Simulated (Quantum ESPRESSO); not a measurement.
## Na (Sodium): vibrational entropy S against temperature, fitted and tested on a withheld row

System: Na (Sodium), 1 Na in the cell, space group Im-3m. Cell as run: a = 3.511, b = 3.511, c = 3.511 Å, angles 109.5, 109.5, 109.5°, 1 atoms. From the study “Na (Sodium): from the cell to the phonon bands”.

Method: DFT LDA, scalar-relativistic, plane waves, PseudoDojo norm-conserving pseudopotentials (Quantum ESPRESSO 7.5). Settings shared by all rows: cutoff 88 Ry, 12×12×12 k-mesh, Marzari-Vanderbilt occupations, smearing width 0.02 Ry, 4×4×4 q-mesh, acoustic sum rule “simple”, DOS mesh 16×16×16. These are harmonic frequencies at zero temperature: anharmonic shifts and linewidths and thermal expansion are left out.

Harmonic thermodynamic functions per atom, summed over the density of states scaled to three modes an atom; melting is ignored.

Results; the value marked ? is withheld:

| temperature (K) | vibrational entropy S (J/mol-atom/K) |
| --- | --- |
| 0 | 0.00 |
| 50 | 9.37 |
| 100 | 22.17 |
| 200 | 38.09 |
| 300 | 47.94 |
| 400 | 55.02 |
| 500 | 60.54 |
| 600 | ? |
| 700 | 68.89 |
| 800 | 72.21 |
| 900 | 75.14 |
| 1000 | 77.77 |

**Question.** Fit the rows given and predict the vibrational entropy S at temperature = 600 K.

**Law.** At high temperature the harmonic entropy is S = 3R [ln(T/θ₀) + 1] + b/T², with kθ₀ the geometric mean of ħω, so S − 3R ln T is a straight line in 1/T² (3R = 24.943 J/(mol K), T in K). Only rows from 300 K up are used. In symbols, S − 3R ln T = c0 + c1 (10⁴/T²), with vibrational entropy S in J/mol-atom/K.

**Fit.** Least squares on 7 rows: the means are 0.0388556 for 10⁴/T² and -94.4777 for S − 3R ln T; the sums about the means are Sxx = 0.00819644 and Sxy = 0.0167033. So c1 = Sxy/Sxx = 2.0379 and c0 = -94.4777 − c1 × 0.0388556 = -94.5568.

| temperature (K) | 10⁴/T² | S − 3R ln T | computed | fit | computed − fit |
| --- | --- | --- | --- | --- | --- |
| 300 | 0.11111 | -94.3317 | 47.94 | 47.941 | -0.001 |
| 400 | 0.0625 | -94.4275 | 55.02 | 55.018 | 0.002 |
| 500 | 0.04 | -94.4735 | 60.54 | 60.538 | 0.002 |
| 700 | 0.020408 | -94.5162 | 68.89 | 68.891 | -0.001 |
| 800 | 0.015625 | -94.5269 | 72.21 | 72.212 | -0.002 |
| 900 | 0.012346 | -94.5349 | 75.14 | 75.143 | -0.003 |
| 1000 | 0.01 | -94.5329 | 77.77 | 77.766 | 0.004 |

The intercept is 3R (1 − ln θ₀), so θ₀ = exp(1 − c0/3R) = 120 K, or 83.7 cm⁻¹.

**Prediction.** At temperature = 600 K, 10⁴/T² = 0.027778, the fit gives S − 3R ln T = -94.5002, so the law predicts 65.061 J/mol-atom/K. The computed value is 65.06 J/mol-atom/K, within one unit of its last digit of the prediction. The row lies between fitted rows, so this is an interpolation.

Measured cost of this study's runs, whether or not they are used above (LDA, Na, 1 atom, k-mesh 12×12×12, cutoff 88 Ry), on shared hosts:

| program | run | q-mesh | hardware | wall time |
| --- | --- | --- | --- | --- |
| Quantum ESPRESSO's pw.x | SCF | – | 4 MPI ranks of Intel Xeon at 2.70GHz | 6.9 s |
| Quantum ESPRESSO's ph.x | phonons by linear response | 4×4×4 | 4 MPI ranks of Intel Xeon at 2.70GHz | 23 min |
| Quantum ESPRESSO's matdyn.x | phonon density of states | 4×4×4 | 1 thread of Intel Xeon at 2.70GHz | 2.3 s |

Each time is that of one step. Some steps read the files of earlier runs, which need not all be listed here.

[Hosts, paths, dates, database ids (printed as entryN), source tags and the programs' standing remarks are cut or masked in the printed files.]
